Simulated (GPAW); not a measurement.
# I K edge of CsI (Fm-3m): cell size and cost

How large a supercell does the I K edge of CsI (Fm-3m) need, and what does it cost? The absorber has 6 Cs at 3.91 Å (octahedral, site symmetry m-3m).

The runs were made apart and are set side by side; the one with the holes farthest apart serves as the reference. All curves get a further Gaussian of 1.5 eV full width, so that line shapes and meshes matter less.

**1. Cost and result by level**

| run | hole distance (Å) | k mesh | core time | raw zero (eV) | zero less the added terms (eV) | r.m.s. from the reference after the best shift (%) |
| --- | --- | --- | --- | --- | --- | --- |
| GPAW LDA, 2 atoms | 5.5 | 5×5×5 | 61 s | 33235.1 | - | 2 |
| GPAW LDA, 8 atoms | 7.8 | 3×3×3 | 8.9 min | 33235.4 | - | - |

Times are from shared hosts.

```csv
E (eV),"GPAW LDA, 2 atoms","GPAW LDA, 8 atoms"
-2.00,0.28,0.33
-1.25,0.34,0.40
-0.50,0.41,0.47
0.25,0.49,0.54
1.00,0.56,0.62
1.75,0.64,0.69
2.50,0.71,0.76
3.25,0.78,0.82
4.00,0.84,0.88
4.75,0.90,0.93
5.50,0.95,0.97
6.25,0.99,1.00
7.00,1.02,1.02
7.75,1.04,1.04
8.50,1.06,1.05
9.25,1.08,1.06
10.00,1.09,1.07
10.75,1.10,1.08
11.50,1.10,1.08
12.25,1.11,1.09
13.00,1.11,1.09
13.75,1.12,1.10
14.50,1.12,1.10
15.25,1.13,1.11
16.00,1.14,1.11
16.75,1.14,1.12
17.50,1.15,1.13
18.25,1.16,1.13
19.00,1.17,1.14
19.75,1.18,1.15
20.50,1.18,1.16
21.25,1.19,1.16
22.00,1.20,1.17
22.75,1.20,1.17
23.50,1.20,1.17
24.25,1.20,1.17
25.00,1.20,1.17
25.75,1.20,1.16
26.50,1.19,1.15
27.25,1.18,1.14
28.00,1.17,1.13
28.75,1.16,1.11
29.50,1.15,1.09
30.25,1.14,1.08
31.00,1.13,1.06
31.75,1.12,1.03
```

**2. Reading**

The smallest cell differs from the reference by 2 % r.m.s. after a shift of 0.4 eV at 0.11 of its cost, so it already gives the shape. Its highest intensity below 24 eV lies at 23.8 eV against 23.6 eV. Whether the reference itself is converged wasn't tested.

The script folds with a Gaussian, whereas the core hole's own line is a Lorentzian, so the onset is too steep and the first peak too high. Lifetime broadening is put in by hand, and intensities beyond about 20 eV depend on it. Some cells keep the holes under 6.5 Å apart, so shapes are probably not fully converged. The structures are entries of the Materials Project (computed), used as given.

Wall times in the study that this comes from, which may hold more runs than are used here (GPAW, LDA, CsI), all on 4 MPI ranks of Arm Neoverse V2, shared host:

| run | atoms | k-mesh | cutoff | spectrum's k-mesh | empty bands | core hole | wall time |
| --- | --- | --- | --- | --- | --- | --- | --- |
| SCF | 2 | 6×6×6 | 430 eV | – | – | – | 4.8 s |
| SCF | 8 | 3×3×3 | 430 eV | – | – | – | 10 s |
| core-level spectrum | 8 | 3×3×3 | 430 eV | 3×3×3 | 285 | FCH | 2.2 min |
| SCF | 8 | 3×3×3 | 300 eV | – | – | – | 6.3 s |
| SCF | 2 | 6×6×6 | 500 eV | – | – | – | 5 s |
| SCF | 2 | 4×4×4 | 500 eV | – | – | – | 4.2 s |
| core-level spectrum | 2 | 4×4×4 | 500 eV | 5×5×5 | 74 | FCH | 15 s |

[Logs are printed without paths, hosts, clocks, repeated set-up lines and the standing remarks that a program may print on its own settings, such as how far it seeks lower states.]

[Hosts, paths, dates, database ids (printed as entryN), source tags and the programs' standing remarks are cut or masked in the printed files.]
